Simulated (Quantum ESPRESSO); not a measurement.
## Fixed-spin-moment curve of Fe3RhN

Aim: the energy of Fe3RhN as a function of the total spin moment of its primitive cell.

Program: Quantum ESPRESSO 7.5. Level of theory: PBE; plane waves with GBRV 1.5 PBE potentials, no spin-orbit coupling. Results are calculated unless marked as measured.

## (1) The starting structure

The structure is cubic, space group Pm-3m (No. 221). Conventional cell: a = 3.839 Å, b = 3.839 Å, c = 3.839 Å, α = 90.00°, β = 90.00°, γ = 90.00°. Nearest to Fe lie 2 N at 1.92 Å. Rh has 12 Fe at 2.71 Å nearest. N has 6 Fe at 1.92 Å nearest. Farther neighbours and most contacts between anions are not listed.

Structure file:

```
CELL_PARAMETERS angstrom
3.83944 0.00000 0.00000
0.00000 3.83944 0.00000
0.00000 0.00000 3.83944
ATOMIC_POSITIONS crystal
Fe 0.00000 0.50000 0.50000
Fe 0.50000 0.50000 0.00000
Fe 0.50000 0.00000 0.50000
Rh 0.00000 0.00000 0.00000
N 0.50000 0.50000 0.50000
```

The cell comes from Materials Project 2023-11-01, a database of computed structures, and need not be the stable phase.

The settings of this session are cheaper than careful work needs (see the inputs), so it shows what such settings give, not the properties of the crystal.

## (2) The free run

ASE passes magmoms on as starting_magnetization. pw.x reads values of 1 or more as Bohr magnetons; where all are smaller, it reads them as fractions of the valence charge.

Input file pw.py:

```python
from ase import Atoms
from ase.calculators.espresso import Espresso, EspressoProfile

atoms = Atoms(['Fe', 'Fe', 'Fe', 'Rh', 'N'],
    cell=[[3.8394358, 0.0, 0.0],
         [0.0, 3.8394358, 0.0],
         [0.0, 0.0, 3.8394358]],
    scaled_positions=[[0.0, 0.5, 0.5],
         [0.5, 0.5, 0.0],
         [0.5, 0.0, 0.5],
         [0.0, 0.0, 0.0],
         [0.5, 0.5, 0.5]],
    pbc=True,
    magmoms=[2.8, 2.8, 2.8, 0.0, 0.0])
input_data = {
    'control': {'calculation': 'scf', 'prefix': 'pwscf', 'outdir': './tmp', 'disk_io': 'nowf'},
    'system': {'ecutwfc': 40.0, 'ecutrho': 280.0, 'nbnd': 49, 'occupations': 'smearing', 'smearing': 'fd', 'degauss': 0.02204959, 'nspin': 2},
    'electrons': {'conv_thr': 1e-08, 'electron_maxstep': 150, 'mixing_beta': 0.3},
}
atoms.calc = Espresso(
    profile=EspressoProfile(command='mpirun -n 2 pw.x -nk 2', pseudo_dir='pseudo'),
    pseudopotentials={'N': 'n_pbe_v1.2.uspp.F.UPF', 'Rh': 'rh_pbe_v1.4.uspp.F.UPF', 'Fe': 'fe_pbe_v1.5.uspp.F.UPF'},
    input_data=input_data,
    kpts=(8, 8, 8),
    koffset=(0, 0, 0))
atoms.get_potential_energy()
energy = atoms.calc.results['free_energy']
print(f'free energy: {energy:.6f} eV')
print('site moments (muB):', atoms.get_magnetic_moments().round(3))
```

Input file espresso.pwi:

```
&CONTROL
   calculation      = 'scf'
   outdir           = './tmp'
   prefix           = 'pwscf'
   disk_io          = 'nowf'
   pseudo_dir       = 'pseudo'
/
&SYSTEM
   nbnd             = 49
   ecutwfc          = 40.0
   ecutrho          = 280.0
   occupations      = 'smearing'
   degauss          = 0.02204959
   smearing         = 'fd'
   nspin            = 2
   starting_magnetization(1) = 2.8
   starting_magnetization(2) = 0.0
   starting_magnetization(3) = 0.0
   ntyp             = 3
   nat              = 5
   ibrav            = 0
/
&ELECTRONS
   electron_maxstep = 150
   conv_thr         = 1e-08
   mixing_beta      = 0.3
/
&IONS
/
&CELL
/
&FCP
/
&RISM
/
ATOMIC_SPECIES
Fe  55.845 fe_pbe_v1.5.uspp.F.UPF
Rh  102.9055 rh_pbe_v1.4.uspp.F.UPF
N  14.007 n_pbe_v1.2.uspp.F.UPF

K_POINTS automatic
8 8 8  0 0 0

CELL_PARAMETERS angstrom
3.83943580000000 0.00000000000000 0.00000000000000
0.00000000000000 3.83943580000000 0.00000000000000
0.00000000000000 0.00000000000000 3.83943580000000

ATOMIC_POSITIONS angstrom
Fe  0.0000000000 1.9197179000 1.9197179000  
Fe  1.9197179000 1.9197179000 0.0000000000  
Fe  1.9197179000 0.0000000000 1.9197179000  
Rh  0.0000000000 0.0000000000 0.0000000000  
N  1.9197179000 1.9197179000 1.9197179000
```

Command:

```sh
$ OMP_NUM_THREADS=1 python3 pw.py > pw.log
```

What it wrote:

```text
free energy: -12822.940889 eV
site moments (muB): [2.176 2.176 2.176 0.655 0.006]

--- espresso.pwo ---
Program PWSCF v.7.5 starts

Warning: card &CELL ignored
Warning: card &FCP ignored
Warning: card &RISM ignored

     Message from routine setup:
     using ibrav=0 with symmetry is DISCOURAGED, use correct ibrav instead

     K-points division:     npool     =       2
     Subspace diagonalization in iterative solution of the eigenvalue problem:

     G-vector sticks info
     --------------------
     sticks:   dense  smooth     PW     G-vecs:    dense   smooth      PW
     Sum        1185     673    213                30215    13133    2301

     Using Slab Decomposition

     bravais-lattice index     =            0
     lattice parameter (alat)  =       7.2555  a.u.
     unit-cell volume          =     381.9432 (a.u.)^3
     number of atoms/cell      =            5
     number of atomic types    =            3
     number of electrons       =        68.00
     number of Kohn-Sham states=           49
     kinetic-energy cutoff     =      40.0000  Ry
     charge density cutoff     =     280.0000  Ry
     scf convergence threshold =      1.0E-08
     mixing beta               =       0.3000
     number of iterations used =            8  plain     mixing
     Exchange-correlation= SLA  PW   PBE  PBE
                           (   1   4   3   4   0   0   0)

     celldm(1)=   7.255482  celldm(2)=   0.000000  celldm(3)=   0.000000
     celldm(4)=   0.000000  celldm(5)=   0.000000  celldm(6)=   0.000000

     crystal axes: (cart. coord. in units of alat)
               a(1) = (   1.000000   0.000000   0.000000 )
               a(2) = (   0.000000   1.000000   0.000000 )
               a(3) = (   0.000000   0.000000   1.000000 )

     reciprocal axes: (cart. coord. in units 2 pi/alat)
               b(1) = (  1.000000  0.000000  0.000000 )
               b(2) = (  0.000000  1.000000  0.000000 )
               b(3) = (  0.000000  0.000000  1.000000 )

     PseudoPot. # 1 for Fe read from file:
     fe_pbe_v1.5.uspp.F.UPF
     Pseudo is Ultrasoft + core correction, Zval = 16.0
     Generated by new atomic code, or converted to UPF format
     Using radial grid of  861 points,  6 beta functions with:
                l(1) =   0
                l(2) =   0
                l(3) =   1
                l(4) =   1
                l(5) =   2
                l(6) =   2
     Q(r) pseudized with  8 coefficients,  rinner =    1.000   1.000   1.000
                                                       1.000   1.000

     PseudoPot. # 2 for Rh read from file:
     rh_pbe_v1.4.uspp.F.UPF
     Pseudo is Ultrasoft + core correction, Zval = 15.0
     Generated by new atomic code, or converted to UPF format
     Using radial grid of  969 points,  7 beta functions with:
                l(1) =   0
                l(2) =   0
                l(3) =   1
                l(4) =   1
                l(5) =   2
                l(6) =   2
                l(7) =   2
     Q(r) pseudized with  8 coefficients,  rinner =    1.200   1.200   1.200
                                                       1.200   1.200

     PseudoPot. # 3 for N  read from file:
     n_pbe_v1.2.uspp.F.UPF
     Pseudo is Ultrasoft + core correction, Zval =  5.0
     Generated by new atomic code, or converted to UPF format
     Using radial grid of  729 points,  4 beta functions with:
                l(1) =   0
                l(2) =   0
                l(3) =   1
                l(4) =   1
     Q(r) pseudized with  8 coefficients,  rinner =    0.900   0.900   0.900

     atomic species   valence    mass     pseudopotential
     Fe               16.00    55.84500     Fe( 1.00)
     Rh               15.00   102.90550     Rh( 1.00)
     N                 5.00    14.00700     N ( 1.00)

     Starting magnetic structure
     atomic species   magnetization
     Fe              0.175
     Rh              0.000
     N               0.000

     48 Sym. Ops., with inversion, found

   Cartesian axes

     site n.     atom                  positions (alat units)
         1        Fe     tau(   1) = (   0.0000000   0.5000000   0.5000000  )
         2        Fe     tau(   2) = (   0.5000000   0.5000000   0.0000000  )
         3        Fe     tau(   3) = (   0.5000000   0.0000000   0.5000000  )
         4        Rh     tau(   4) = (   0.0000000   0.0000000   0.0000000  )
         5        N      tau(   5) = (   0.5000000   0.5000000   0.5000000  )

     number of k points=    35  Fermi-Dirac smearing, width (Ry)=  0.0220
                       cart. coord. in units 2pi/alat
        k(    1) = (   0.0000000   0.0000000   0.0000000), wk =   0.0019531
        k(    2) = (   0.0000000   0.0000000   0.1250000), wk =   0.0117188
        k(    3) = (   0.0000000   0.0000000   0.2500000), wk =   0.0117188
        k(    4) = (   0.0000000   0.0000000   0.3750000), wk =   0.0117188
        k(    5) = (   0.0000000   0.0000000  -0.5000000), wk =   0.0058594
        [... 30 further k-points ...]

     Dense  grid:    30215 G-vectors     FFT dimensions: (  40,  40,  40)

     Smooth grid:    13133 G-vectors     FFT dimensions: (  30,  30,  30)

     Check: negative core charge=   -0.000043
     Generating pointlists ...
     new r_m :   0.2063 (alat units)  1.4964 (a.u.) for type    1
     new r_m :   0.2917 (alat units)  2.1163 (a.u.) for type    2
     new r_m :   0.2063 (alat units)  1.4964 (a.u.) for type    3

     Initial potential from superposition of free atoms

     starting charge      64.4999, renormalised to      68.0000

     negative rho (up, down):  3.042E-02 3.047E-02
     Starting wfcs are   55 randomized atomic wfcs

     Self-consistent Calculation

     iteration #  1     ecut=    40.00 Ry     beta= 0.30
     Davidson diagonalization with overlap
     ethr =  1.00E-02,  avg # of iterations =  2.9

     negative rho (up, down):  3.145E-02 3.181E-02

     total energy              =    -941.17185271 Ry
     estimated scf accuracy    <       6.05375137 Ry

     total magnetization       =     6.07 Bohr mag/cell
     absolute magnetization    =     6.22 Bohr mag/cell

     iteration #  2     ecut=    40.00 Ry     beta= 0.30
     Davidson diagonalization with overlap
     ethr =  8.90E-03,  avg # of iterations =  2.0

     negative rho (up, down):  3.051E-02 3.116E-02

     total energy              =    -942.07507423 Ry
     estimated scf accuracy    <       1.70750393 Ry

     total magnetization       =     7.27 Bohr mag/cell
     absolute magnetization    =     7.63 Bohr mag/cell

     iteration #  3     ecut=    40.00 Ry     beta= 0.30
     Davidson diagonalization with overlap
     ethr =  2.51E-03,  avg # of iterations =  1.8

     negative rho (up, down):  3.075E-02 3.154E-02

     total energy              =    -942.01828833 Ry
     estimated scf accuracy    <       5.15180252 Ry

     total magnetization       =     5.24 Bohr mag/cell
     absolute magnetization    =     5.50 Bohr mag/cell

     [... further iterations left out ...]

     iteration # 12     ecut=    40.00 Ry     beta= 0.30
     Davidson diagonalization with overlap
     ethr =  2.04E-08,  avg # of iterations =  1.7

     negative rho (up, down):  2.826E-02 3.202E-02

     total energy              =    -942.46885403 Ry
     estimated scf accuracy    <       0.00000098 Ry

     total magnetization       =     7.67 Bohr mag/cell
     absolute magnetization    =     7.97 Bohr mag/cell

     iteration # 13     ecut=    40.00 Ry     beta= 0.30
     Davidson diagonalization with overlap
     ethr =  1.44E-09,  avg # of iterations =  2.0

     negative rho (up, down):  2.826E-02 3.201E-02

     total energy              =    -942.46885428 Ry
     estimated scf accuracy    <       0.00000010 Ry

     total magnetization       =     7.67 Bohr mag/cell
     absolute magnetization    =     7.97 Bohr mag/cell

     iteration # 14     ecut=    40.00 Ry     beta= 0.30
     Davidson diagonalization with overlap
     ethr =  1.40E-10,  avg # of iterations =  2.0

     negative rho (up, down):  2.826E-02 3.202E-02

     total energy              =    -942.46885436 Ry
     estimated scf accuracy    <       0.00000021 Ry

     total magnetization       =     7.67 Bohr mag/cell
     absolute magnetization    =     7.97 Bohr mag/cell

     iteration # 15     ecut=    40.00 Ry     beta= 0.30
     Davidson diagonalization with overlap
     ethr =  1.40E-10,  avg # of iterations =  1.8

     negative rho (up, down):  2.826E-02 3.202E-02

     Magnetic moment per site  (integrated on atomic sphere of radius R)
     atom   1 (R=0.206)  charge= 13.0289  magn=  2.1761
     atom   2 (R=0.206)  charge= 13.0289  magn=  2.1761
     atom   3 (R=0.206)  charge= 13.0289  magn=  2.1761
     atom   4 (R=0.292)  charge= 13.2519  magn=  0.6548
     atom   5 (R=0.206)  charge=  4.2295  magn=  0.0061

     End of self-consistent calculation

     [... lines left out ...]
     the Fermi energy is    17.5302 ev

!    total energy              =    -942.46885440 Ry
     estimated scf accuracy    <          3.1E-09 Ry
     smearing contrib. (-TS)   =      -0.12216095 Ry
     internal energy E=F+TS    =    -942.34669344 Ry

     The total energy is F=E-TS. E is the sum of the following terms:
     one-electron contribution =    -405.36601503 Ry
     hartree contribution      =     245.99663524 Ry
     xc contribution           =    -123.02243750 Ry
     ewald contribution        =    -659.95487615 Ry

     total magnetization       =     7.67 Bohr mag/cell
     absolute magnetization    =     7.97 Bohr mag/cell

     convergence has been achieved in  15 iterations

=------------------------------------------------------------------------------=
   JOB DONE.
=------------------------------------------------------------------------------=
```

The job ended after 56 s (2 MPI ranks of Arm Neoverse V2, shared host; peak memory 0.46 GiB; 1.8 min of CPU time).

Spin moment in the atom's sphere by atom:

```csv
atom,spin moment in the atom's sphere (μB)
Fe1,2.18
Fe2,2.18
Fe3,2.18
Rh4,0.65
N5,0.01
```

Read from the output:

- smearing term TS: 1.662 eV
- magnetization: 7.671 μB
- absolute magnetization: 7.974 μB
- final state: ferromagnetic

## (3) Moment fixed at 0 μB

The two spin channels are filled to separate Fermi energies, so that the total moment meets the target. Half of the up one less the down one is the slope dE/dM.

Changes to pw.py since step 2:

```diff
@@ -13,6 +13,6 @@
     pbc=True,
-    magmoms=[2.8, 2.8, 2.8, 0.0, 0.0])
+    magmoms=[0.14, 0.14, 0.14, 0.0, 0.0])
 input_data = {
     'control': {'calculation': 'scf', 'prefix': 'pwscf', 'outdir': './tmp', 'disk_io': 'nowf'},
-    'system': {'ecutwfc': 40.0, 'ecutrho': 280.0, 'nbnd': 49, 'occupations': 'smearing', 'smearing': 'fd', 'degauss': 0.02204959, 'nspin': 2},
+    'system': {'ecutwfc': 40.0, 'ecutrho': 280.0, 'nbnd': 50, 'occupations': 'smearing', 'smearing': 'fd', 'degauss': 0.02204959, 'nspin': 2, 'tot_magnetization': 0.0},
     'electrons': {'conv_thr': 1e-08, 'electron_maxstep': 150, 'mixing_beta': 0.3},
```

Changes to espresso.pwi since step 2:

```diff
@@ -8,3 +8,4 @@
 &SYSTEM
-   nbnd             = 49
+   nbnd             = 50
+   tot_magnetization = 0.0
    ecutwfc          = 40.0
@@ -15,3 +16,3 @@
    nspin            = 2
-   starting_magnetization(1) = 2.8
+   starting_magnetization(1) = 0.14
    starting_magnetization(2) = 0.0
```

Command:

```sh
$ OMP_NUM_THREADS=1 python3 pw.py > pw.log
```

What it wrote:

```text
     [... lines left out ...]
free energy: -12822.309685 eV
site moments (muB): [ 0.  0.  0. -0. -0.]
--- espresso.pwo ---
Program PWSCF v.7.5 starts
     [... lines left out ...]
     number of atoms/cell      =            5
     [... lines left out ...]
     number of electrons       =        68.00 (up:  34.00, down:  34.00)
     number of Kohn-Sham states=           50
     kinetic-energy cutoff     =      40.0000  Ry
     charge density cutoff     =     280.0000  Ry
     scf convergence threshold =      1.0E-08
     [... lines left out ...]
     48 Sym. Ops., with inversion, found
     [... lines left out ...]
     number of k points=    35  Fermi-Dirac smearing, width (Ry)=  0.0220
     [... lines left out ...]
     iteration # 16     ecut=    40.00 Ry     beta= 0.30
     [... lines left out ...]
     Magnetic moment per site  (integrated on atomic sphere of radius R)
     atom   1 (R=0.206)  charge= 13.0377  magn=  0.0001
     atom   2 (R=0.206)  charge= 13.0377  magn=  0.0001
     atom   3 (R=0.206)  charge= 13.0377  magn=  0.0001
     atom   4 (R=0.292)  charge= 13.2109  magn= -0.0001
     atom   5 (R=0.206)  charge=  4.1999  magn= -0.0000
     [... lines left out ...]
     the spin up/dw Fermi energies are    17.3602   17.3603 ev
!    total energy              =    -942.42246175 Ry
     estimated scf accuracy    <          6.5E-09 Ry
     smearing contrib. (-TS)   =      -0.19439251 Ry
     [... lines left out ...]
     total magnetization       =    -0.00 Bohr mag/cell
     absolute magnetization    =     0.00 Bohr mag/cell
     convergence has been achieved in  16 iterations
```

It took 61 s on 2 MPI ranks; peak memory 0.46 GiB; 2 min of CPU time.

This step gave:

```
magnetization                                 : 0 μB
absolute magnetization                        : 0 μB
half the difference of the two Fermi energies : 0 meV
largest moment                                : 0 μB
```

(Part 1 of 2 ends here.)

[Logs and program files are shortened in this print: banners, set-up blocks, solver, clock and traceback lines can be left out without a mark of their own.]

[Logs are printed without paths, hosts, clocks, repeated set-up lines and the standing remarks that a program may print on its own settings, such as how far it seeks lower states.]

[Hosts, paths, dates, database ids (printed as entryN), source tags and the programs' standing remarks are cut or masked in the printed files.]

[Where a cell is said to come from a database of computed structures, the database is the Materials Project.]
